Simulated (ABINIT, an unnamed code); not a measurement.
# RbHO (P2_1/m): G0W0 with ABINIT, start to end, part 2 of 3

Wanted: ground state, empty states, screening and self-energy for RbHO (P2_1/m).

ABINIT 10.8.3; LDA and many-body steps on it, plane waves. Known limits of the many-body steps: not at the basis limit; no spin-orbit coupling; coarse k mesh.

So far. Step 2 (Ground state): The gap is indirect, with the least direct gap 0.06 eV higher.

## (3) Bands along the symmetry lines

Level of this step: DFT, LDA, plane waves, norm-conserving pseudopotentials (ABINIT).

Levels along a band path, at the cheap level, show where the edges lie and whether the meshes to come will hold them.

run.abi

```
acell 3*1.0 Angstrom
rprim 
  4.172359117500 0.000000000000 0.000000000000
  0.000000000000 4.156202050000 0.000000000000
  -1.455681873500 0.000000000000 5.771725941300
ntypat 3
znucl 37 1 8
natom 6
typat 1 1 2 2 3 3
xred 
  0.173336760000 0.250000000000 0.288281310000
  0.826663240000 0.750000000000 0.711718690000
  0.477848900000 0.250000000000 0.922349690000
  0.522151100000 0.750000000000 0.077650310000
  0.329041530000 0.250000000000 0.769892590000
  0.670958470000 0.750000000000 0.230107410000
pp_dirpath "pseudos"
pseudos "Rb.upf, H.upf, O.upf"
ecut 36
iscf -2
irdden 1
kptopt 0
nkpt 81
kpt 
  0.00000000 0.00000000 0.00000000
  0.00000000 0.06250000 0.00000000
  0.00000000 0.12500000 0.00000000
  0.00000000 0.18750000 0.00000000
  0.00000000 0.25000000 0.00000000
  0.00000000 0.31250000 0.00000000
  0.00000000 0.37500000 0.00000000
  0.00000000 0.43750000 0.00000000
  0.00000000 0.50000000 0.00000000
  0.00000000 0.50000000 0.06250000
  0.00000000 0.50000000 0.12500000
  0.00000000 0.50000000 0.18750000
  0.00000000 0.50000000 0.25000000
  0.00000000 0.50000000 0.31250000
  0.00000000 0.50000000 0.37500000
  0.00000000 0.50000000 0.43750000
  0.00000000 0.50000000 0.50000000
  0.00000000 0.43750000 0.50000000
  0.00000000 0.37500000 0.50000000
  0.00000000 0.31250000 0.50000000
  0.00000000 0.25000000 0.50000000
  0.00000000 0.18750000 0.50000000
  0.00000000 0.12500000 0.50000000
  0.00000000 0.06250000 0.50000000
  0.00000000 0.00000000 0.50000000
  0.00000000 0.00000000 0.43750000
  0.00000000 0.00000000 0.37500000
  0.00000000 0.00000000 0.31250000
  0.00000000 0.00000000 0.25000000
  0.00000000 0.00000000 0.18750000
  0.00000000 0.00000000 0.12500000
  0.00000000 0.00000000 0.06250000
  0.00000000 0.00000000 0.00000000
  -0.06250000 0.00000000 0.06250000
  -0.12500000 0.00000000 0.12500000
  -0.18750000 0.00000000 0.18750000
  -0.25000000 0.00000000 0.25000000
  -0.31250000 0.00000000 0.31250000
  -0.37500000 0.00000000 0.37500000
  -0.43750000 0.00000000 0.43750000
  -0.50000000 0.00000000 0.50000000
  -0.50000000 0.06250000 0.50000000
  -0.50000000 0.12500000 0.50000000
  -0.50000000 0.18750000 0.50000000
  -0.50000000 0.25000000 0.50000000
  -0.50000000 0.31250000 0.50000000
  -0.50000000 0.37500000 0.50000000
  -0.50000000 0.43750000 0.50000000
  -0.50000000 0.50000000 0.50000000
  -0.43750000 0.50000000 0.43750000
  -0.37500000 0.50000000 0.37500000
  -0.31250000 0.50000000 0.31250000
  -0.25000000 0.50000000 0.25000000
  -0.18750000 0.50000000 0.18750000
  -0.12500000 0.50000000 0.12500000
  -0.06250000 0.50000000 0.06250000
  0.00000000 0.50000000 0.00000000
  -0.06250000 0.50000000 0.00000000
  -0.12500000 0.50000000 0.00000000
  -0.18750000 0.50000000 0.00000000
  -0.25000000 0.50000000 0.00000000
  -0.31250000 0.50000000 0.00000000
  -0.37500000 0.50000000 0.00000000
  -0.43750000 0.50000000 0.00000000
  -0.50000000 0.50000000 0.00000000
  -0.50000000 0.43750000 0.00000000
  -0.50000000 0.37500000 0.00000000
  -0.50000000 0.31250000 0.00000000
  -0.50000000 0.25000000 0.00000000
  -0.50000000 0.18750000 0.00000000
  -0.50000000 0.12500000 0.00000000
  -0.50000000 0.06250000 0.00000000
  -0.50000000 0.00000000 0.00000000
  -0.43750000 0.00000000 0.00000000
  -0.37500000 0.00000000 0.00000000
  -0.31250000 0.00000000 0.00000000
  -0.25000000 0.00000000 0.00000000
  -0.18750000 0.00000000 0.00000000
  -0.12500000 0.00000000 0.00000000
  -0.06250000 0.00000000 0.00000000
  0.00000000 0.00000000 0.00000000
istwfk *1
nband 23
nbdbuf 2
tolwfr 1e-08
nstep 40
prtwf 0
prtvol 0
indata_prefix "in"
outdata_prefix "out"
tmpdata_prefix "tmp"
```

Command:

```console
> OMP_NUM_THREADS=1 mpirun -n 4 abinit run.abi > log
```

Numbers of over 12 decimals in the logs are rounded to 6 here.

The program printed:

```text
.Version 10.8.3 of ABINIT. v10.8.2 released Aug 2026.

 Symmetries : space group P2_1/m (# 11); Bravais mP (primitive monocl.)
[... echo of the input left out ...]
== DATASET  1 ==================================================================
-   mpi_nproc: 4, omp_nthreads: 1 (-1 if OMP is not activated)

--- !DatasetInfo
iteration_state: {dtset: 1, }
dimensions: {natom: 6, nkpt: 81, mband: 23, nsppol: 1, nspinor: 1, nspden: 1, mpw: 7000, }
cutoff_energies: {ecut:  36.0, pawecutdg:  -1.0, }
electrons: {nelect:   3.20000000E+01, charge:   0.00000000E+00, occopt:   1.00000000E+00, tsmear:   1.00000000E-02, }

 Real(R)+Recip(G) space primitive vectors, cartesian coordinates (Bohr,Bohr^-1):
 R(1)=  7.8846160  0.0000000  0.0000000  G(1)=  0.1268293  0.0000000  0.0319875
 R(2)=  0.0000000  7.8540836  0.0000000  G(2)=  0.0000000  0.1273223  0.0000000
 R(3)= -2.7508401  0.0000000 10.9069813  G(3)=  0.0000000  0.0000000  0.0916844
 Unit cell volume ucvol=  6.7543045E+02 bohr^3
 Angles (23,13,12)=  9.00000000E+01  1.04155309E+02  9.00000000E+01 degrees

 getcut: wavevector=  0.0000  0.0000  0.0000  ngfft=  45  45  64
         ecut(hartree)=     36.000   => boxcut(ratio)=   2.06624

--- Pseudopotential description ------------------------------------------------
- Rb Generated using ONCVPSP code by D. R. Hamann
- 37.00000   9.00000  180309                  znucl, zion, pspdat
12 -1012 2 -1 2226                            pspcod,pspxc,lmax,lloc,mmax
     nproj     2     2     2
  pspatm : epsatm=   34.43095479
         --- l  ekb(1:nproj) -->
             0    9.016699   -0.508289
             1    3.217695   -0.387021
             2    1.152608   -1.054299
 pspatm: atomic psp has been read  and splines computed

- H Generated using ONCVPSP code by D. R. Hamann
-  1.00000   1.00000  180309                  znucl, zion, pspdat
12 -1012 1 -1 1180                            pspcod,pspxc,lmax,lloc,mmax
     nproj     2     1     0
  pspatm : epsatm=    0.35439867
         --- l  ekb(1:nproj) -->
[...]
1   -0.275071
 pspatm: atomic psp has been read  and splines computed

- O Generated using ONCVPSP code by D. R. Hamann
-  8.00000   6.00000  201201                  znucl, zion, pspdat
12 -1012 2 -1 926                             pspcod,pspxc,lmax,lloc,mmax
     nproj     2     2     1
  pspatm : epsatm=    6.27558587
         --- l  ekb(1:nproj) -->
[...]
2   -1.033686
 pspatm: atomic psp has been read  and splines computed

--------------------------------------------------------------------------------

================================================================================
 prteigrs : about to open file out_EIG
 Non-SCF case, kpt    1 (  0.00000  0.00000  0.00000), residuals and eigenvalues=
  4.26E-09  7.63E-09  8.81E-09  4.24E-09  2.60E-09  2.76E-09  4.42E-09  2.75E-09
[...]
-2.3461E-02 -2.2238E-02 -1.5158E-02 -1.1884E-02  1.0066E-01  1.7630E-01
  2.4466E-01  2.6230E-01  2.6243E-01  2.7980E-01  3.1097E-01

--- !ResultsGS
iteration_state: {dtset: 1, }
comment   : Summary of ground state results
lattice_vectors:
- [  7.8846160,   0.0000000,   0.0000000, ]
- [  0.0000000,   7.8540836,   0.0000000, ]
- [ -2.7508401,   0.0000000,  10.9069813, ]
lattice_lengths: [   7.88462,    7.85408,   11.24853, ]
lattice_angles: [ 90.000, 104.155,  90.000, ] # degrees, (23, 13, 12)
lattice_volume:   6.7543045E+02
convergence: {deltae:  0.000E+00, res2:  0.000E+00, residm:  9.997E-09, diffor:  0.000E+00, }
etotal    :  -8.85086030E+01
entropy   :   0.00000000E+00
fermie    :  -9.66122946E-03
cartesian_stress_tensor: null
pressure_GPa: null
xred      :
- [  1.7334E-01,   2.5000E-01,   2.8828E-01, Rb]
- [  8.2666E-01,   7.5000E-01,   7.1172E-01, Rb]
- [  4.7785E-01,   2.5000E-01,   9.2235E-01,  H]
- [  5.2215E-01,   7.5000E-01,   7.7650E-02,  H]
- [  3.2904E-01,   2.5000E-01,   7.6989E-01,  O]
- [  6.7096E-01,   7.5000E-01,   2.3011E-01,  O]
cartesian_forces: null
force_length_stats: {min: null, max: null, mean: null, }

 Integrated electronic density in atomic spheres:
 ------------------------------------------------
 Atom  Sphere_radius  Integrated_density
[...]
================================================================================

 ----iterations are completed or convergence reached----

 Mean square residual over all n,k,spin=   54.011E-10; max=  99.965E-10
 reduced coordinates (array xred) for    6 atoms
[...]
0.329041530000      0.250000000000      0.769892590000
       0.670958470000      0.750000000000      0.230107410000

 cartesian coordinates (angstrom) at end:
    1      0.303577     1.039051     1.663881
    2      2.413100     3.117152     4.107845
    3      0.651109     1.039051     5.323550
    4      2.065568     3.117152     0.448176
    5      0.252161     1.039051     4.443609
    6      2.464517     3.117152     1.328117
 length scales=  1.889726125908  1.889726125908  1.889726125908 bohr
              =  1.000000000000  1.000000000000  1.000000000000 angstroms
 prteigrs : about to open file out_EIG
 Eigenvalues (hartree) for nkpt=  81  k points:
 kpt#   1, nband= 23, wtk=  1.00000, kpt=  0.0000  0.0000  0.0000 (reduced coord)
[...]
kpt#   2, nband= 23, wtk=  1.00000, kpt=  0.0000  0.0625  0.0000 (reduced coord)
[...]
kpt#   3, nband= 23, wtk=  1.00000, kpt=  0.0000  0.1250  0.0000 (reduced coord)
[...]
kpt#  80, nband= 23, wtk=  1.00000, kpt= -0.0625  0.0000  0.0000 (reduced coord)
[...]
0.10368    0.17860    0.24521    0.26312    0.26463    0.27861    0.30100
 kpt#  81, nband= 23, wtk=  1.00000, kpt=  0.0000  0.0000  0.0000 (reduced coord)
  -0.92393   -0.91883   -0.62001   -0.61130   -0.36130   -0.34066   -0.33839   -0.33121
  -0.32815   -0.32678   -0.15724   -0.14608   -0.02346   -0.02224   -0.01516   -0.01188
   0.10066    0.17630    0.24466    0.26230    0.26243    0.27980    0.31097

== END DATASET(S) ==============================================================
================================================================================

 -outvars: echo values of variables after computation  --------
            nband          23
             nkpt          81
          spgroup          11
 [... the other variables as echoed above ...]

 Calculation completed.
```

Numbers from this step:

* gap: 3.002 eV
* k of the valence top: 0, 0, 0.5
* k of the conduction bottom: 0, 0, 0
* least direct gap: 3.062 eV

The gap is 3.002 eV, as in the run before at this level.

The electronic bands at the labelled points (eV, zero at the top of the highest filled band):

| point | band 13 | band 14 | band 15 | band 16 | band 17 | band 18 | band 19 | band 20 |
| --- | --- | --- | --- | --- | --- | --- | --- | --- |
| Γ | -0.38 | -0.34 | -0.15 | -0.06 | 3.00 | 5.06 | 6.92 | 7.40 |
| halfway | -0.65 | -0.57 | -0.45 | -0.32 | 4.08 | 5.78 | 6.40 | 7.10 |
| Z | -0.91 | -0.91 | -0.53 | -0.53 | 5.67 | 5.67 | 6.45 | 6.45 |
| halfway | -0.92 | -0.92 | -0.55 | -0.55 | 5.83 | 5.83 | 6.74 | 6.74 |
| D | -0.92 | -0.92 | -0.58 | -0.58 | 5.97 | 5.97 | 7.10 | 7.10 |
| halfway | -0.76 | -0.50 | -0.43 | -0.42 | 5.24 | 6.01 | 6.20 | 6.58 |
| B | -0.48 | -0.34 | -0.31 | 0.00 | 4.62 | 5.23 | 5.36 | 6.30 |
| halfway | -0.43 | -0.37 | -0.21 | -0.03 | 3.60 | 5.20 | 6.28 | 6.67 |
| Γ | -0.38 | -0.34 | -0.15 | -0.06 | 3.00 | 5.06 | 6.92 | 7.40 |
| halfway | -0.83 | -0.59 | -0.46 | -0.22 | 4.26 | 5.82 | 6.58 | 6.99 |
| A | -1.15 | -0.80 | -0.76 | -0.37 | 5.63 | 5.88 | 6.50 | 7.20 |
| halfway | -0.85 | -0.60 | -0.55 | -0.29 | 5.77 | 6.15 | 6.44 | 6.74 |
| E | -0.46 | -0.46 | -0.31 | -0.31 | 6.19 | 6.19 | 6.25 | 6.25 |
| halfway | -0.61 | -0.61 | -0.48 | -0.48 | 5.69 | 5.69 | 6.75 | 6.75 |
| Z | -0.91 | -0.91 | -0.53 | -0.53 | 5.67 | 5.67 | 6.45 | 6.45 |
| halfway | -0.63 | -0.63 | -0.40 | -0.40 | 5.53 | 5.53 | 6.53 | 6.53 |
| C2 | -0.39 | -0.39 | -0.24 | -0.24 | 5.21 | 5.21 | 6.87 | 6.87 |
| halfway | -0.63 | -0.57 | -0.54 | -0.24 | 5.35 | 5.85 | 6.53 | 6.54 |
| Y2 | -0.81 | -0.80 | -0.78 | -0.35 | 5.53 | 6.05 | 6.57 | 6.66 |
| halfway | -0.64 | -0.58 | -0.47 | -0.21 | 4.09 | 5.93 | 6.67 | 7.23 |
| Γ | -0.38 | -0.34 | -0.15 | -0.06 | 3.00 | 5.06 | 6.92 | 7.40 |

## (4) Empty states on the mesh, 2×2×2 mesh, 71 bands

The sums over transitions need many empty states on a uniform mesh; this step solves for them.

run.abi

```
acell 3*1.0 Angstrom
rprim 
  4.172359117500 0.000000000000 0.000000000000
  0.000000000000 4.156202050000 0.000000000000
  -1.455681873500 0.000000000000 5.771725941300
ntypat 3
znucl 37 1 8
natom 6
typat 1 1 2 2 3 3
xred 
  0.173336760000 0.250000000000 0.288281310000
  0.826663240000 0.750000000000 0.711718690000
  0.477848900000 0.250000000000 0.922349690000
  0.522151100000 0.750000000000 0.077650310000
  0.329041530000 0.250000000000 0.769892590000
  0.670958470000 0.750000000000 0.230107410000
pp_dirpath "pseudos"
pseudos "Rb.upf, H.upf, O.upf"
ecut 36
ngkpt 2 2 2
nshiftk 1
shiftk 0 0 0
kptopt 1
chksymbreak 0
iscf -2
irdden 1
istwfk *1
nband 71
nbdbuf 6
tolwfr 1e-09
nstep 60
prtvol 0
indata_prefix "in"
outdata_prefix "out"
tmpdata_prefix "tmp"
```

The program printed:

```text
.Version 10.8.3 of ABINIT. v10.8.2 released Aug 2026.

 Symmetries : space group P2_1/m (# 11); Bravais mP (primitive monocl.)
[... echo of the input left out ...]
== DATASET  1 ==================================================================
-   mpi_nproc: 4, omp_nthreads: 1 (-1 if OMP is not activated)

--- !DatasetInfo
iteration_state: {dtset: 1, }
dimensions: {natom: 6, nkpt: 8, mband: 71, nsppol: 1, nspinor: 1, nspden: 1, mpw: 7000, }
cutoff_energies: {ecut:  36.0, pawecutdg:  -1.0, }
electrons: {nelect:   3.20000000E+01, charge:   0.00000000E+00, occopt:   1.00000000E+00, tsmear:   1.00000000E-02, }

 Real(R)+Recip(G) space primitive vectors, cartesian coordinates (Bohr,Bohr^-1):
 R(1)=  7.8846160  0.0000000  0.0000000  G(1)=  0.1268293  0.0000000  0.0319875
 R(2)=  0.0000000  7.8540836  0.0000000  G(2)=  0.0000000  0.1273223  0.0000000
 R(3)= -2.7508401  0.0000000 10.9069813  G(3)=  0.0000000  0.0000000  0.0916844
 Unit cell volume ucvol=  6.7543045E+02 bohr^3
 Angles (23,13,12)=  9.00000000E+01  1.04155309E+02  9.00000000E+01 degrees

 getcut: wavevector=  0.0000  0.0000  0.0000  ngfft=  45  45  64
         ecut(hartree)=     36.000   => boxcut(ratio)=   2.06624

--- Pseudopotential description ------------------------------------------------
- Rb Generated using ONCVPSP code by D. R. Hamann
- 37.00000   9.00000  180309                  znucl, zion, pspdat
12 -1012 2 -1 2226                            pspcod,pspxc,lmax,lloc,mmax
     nproj     2     2     2
  pspatm : epsatm=   34.43095479
         --- l  ekb(1:nproj) -->
             0    9.016699   -0.508289
             1    3.217695   -0.387021
             2    1.152608   -1.054299
 pspatm: atomic psp has been read  and splines computed

- H Generated using ONCVPSP code by D. R. Hamann
-  1.00000   1.00000  180309                  znucl, zion, pspdat
12 -1012 1 -1 1180                            pspcod,pspxc,lmax,lloc,mmax
     nproj     2     1     0
  pspatm : epsatm=    0.35439867
         --- l  ekb(1:nproj) -->
[...]
1   -0.275071
 pspatm: atomic psp has been read  and splines computed

- O Generated using ONCVPSP code by D. R. Hamann
-  8.00000   6.00000  201201                  znucl, zion, pspdat
12 -1012 2 -1 926                             pspcod,pspxc,lmax,lloc,mmax
     nproj     2     2     1
  pspatm : epsatm=    6.27558587
         --- l  ekb(1:nproj) -->
[...]
2   -1.033686
 pspatm: atomic psp has been read  and splines computed

--------------------------------------------------------------------------------

================================================================================
 prteigrs : about to open file out_EIG
 Non-SCF case, kpt    1 (  0.00000  0.00000  0.00000), residuals and eigenvalues=
  6.17E-10  7.78E-10  5.90E-10  4.22E-10  1.34E-10  3.04E-10  3.63E-10  2.65E-10
[...]
8.76E-10  7.31E-10  6.02E-08  6.48E-09  6.27E-07  1.77E-04  8.52E-04
 -9.2393E-01 -9.1883E-01 -6.2001E-01 -6.1130E-01 -3.6130E-01 -3.4066E-01
 -3.3839E-01 -3.3121E-01 -3.2815E-01 -3.2678E-01 -1.5724E-01 -1.4608E-01
 -2.3461E-02 -2.2238E-02 -1.5158E-02 -1.1884E-02  1.0066E-01  1.7630E-01
[...]
9.9988E-01  1.0460E+00  1.0624E+00  1.0870E+00  1.1056E+00  1.1147E+00
  1.1401E+00  1.1431E+00  1.1434E+00  1.1820E+00  1.1821E+00  1.1922E+00
  1.2360E+00  1.2394E+00  1.2560E+00  1.3197E+00  1.3263E+00
 prteigrs : prtvol=0 or 1, do not print more k-points.

--- !ResultsGS
iteration_state: {dtset: 1, }
comment   : Summary of ground state results
lattice_vectors:
- [  7.8846160,   0.0000000,   0.0000000, ]
- [  0.0000000,   7.8540836,   0.0000000, ]
- [ -2.7508401,   0.0000000,  10.9069813, ]
lattice_lengths: [   7.88462,    7.85408,   11.24853, ]
lattice_angles: [ 90.000, 104.155,  90.000, ] # degrees, (23, 13, 12)
lattice_volume:   6.7543045E+02
convergence: {deltae:  0.000E+00, res2:  0.000E+00, residm:  9.926E-10, diffor:  0.000E+00, }
etotal    :  -8.85086030E+01
entropy   :   0.00000000E+00
fermie    :  -9.66122946E-03
cartesian_stress_tensor: null
pressure_GPa: null
xred      :
- [  1.7334E-01,   2.5000E-01,   2.8828E-01, Rb]
- [  8.2666E-01,   7.5000E-01,   7.1172E-01, Rb]
- [  4.7785E-01,   2.5000E-01,   9.2235E-01,  H]
- [  5.2215E-01,   7.5000E-01,   7.7650E-02,  H]
- [  3.2904E-01,   2.5000E-01,   7.6989E-01,  O]
- [  6.7096E-01,   7.5000E-01,   2.3011E-01,  O]
cartesian_forces: null
force_length_stats: {min: null, max: null, mean: null, }

 Integrated electronic density in atomic spheres:
 ------------------------------------------------
 Atom  Sphere_radius  Integrated_density
[...]
================================================================================

 ----iterations are completed or convergence reached----

 Mean square residual over all n,k,spin=   41.826E-11; max=  99.258E-11
 reduced coordinates (array xred) for    6 atoms
[...]
0.329041530000      0.250000000000      0.769892590000
       0.670958470000      0.750000000000      0.230107410000

 cartesian coordinates (angstrom) at end:
    1      0.303577     1.039051     1.663881
    2      2.413100     3.117152     4.107845
    3      0.651109     1.039051     5.323550
    4      2.065568     3.117152     0.448176
    5      0.252161     1.039051     4.443609
    6      2.464517     3.117152     1.328117
 length scales=  1.889726125908  1.889726125908  1.889726125908 bohr
              =  1.000000000000  1.000000000000  1.000000000000 angstroms
 prteigrs : about to open file out_EIG
 Eigenvalues (hartree) for nkpt=   8  k points:
 kpt#   1, nband= 71, wtk=  0.12500, kpt=  0.0000  0.0000  0.0000 (reduced coord)
[...]
0.89260    0.90762    0.93107    0.94494    0.95843    0.99953    0.99988    1.04598
   1.06240    1.08704    1.10559    1.11473    1.14005    1.14312    1.14340    1.18204
   1.18214    1.19217    1.23602    1.23945    1.25599    1.31972    1.32633
 prteigrs : prtvol=0 or 1, do not print more k-points.

== END DATASET(S) ==============================================================
================================================================================

 -outvars: echo values of variables after computation  --------
            nband          71
             nkpt           8
          spgroup          11
 [... the other variables as echoed above ...]

 Calculation completed.
```

Numbers from this step:

```yaml
gap: 3.002 eV
k_of_the_valence_top: 0, 0, 0.5
k_of_the_conduction_bottom: 0, 0, 0
least_direct_gap: 3.062 eV
k_points_computed: 8
lowest_point_of_the_top_converged_band_above_the_valence_top: 31.35 eV
```

On this mesh the gap is 3.002 eV.

[end of part 2 of 3]

[Paths, hosts, dates, memory and timing lines, banners, echoed tables and standing remarks are left out of the program output.]

[Logs are printed without paths, hosts, clocks, repeated set-up lines and the standing remarks that a program may print on its own settings, such as how far it seeks lower states.]

[Runs of the session that timed out or met a known fault of the program may be left out.]

[Hosts, paths, dates, database ids (printed as entryN), source tags and the programs' standing remarks are cut or masked in the printed files.]

[G0W0 gaps are taken among the corrected bands and points alone; a level outside them can change the order at an edge.]

[Where the unnamed code stands beside ABINIT at settings called matched, ABINIT's density can come from a denser mesh and the files from another edition; pairs whose starting gaps differed by over 0.03 eV were left out, so agreement reads better than it is.]
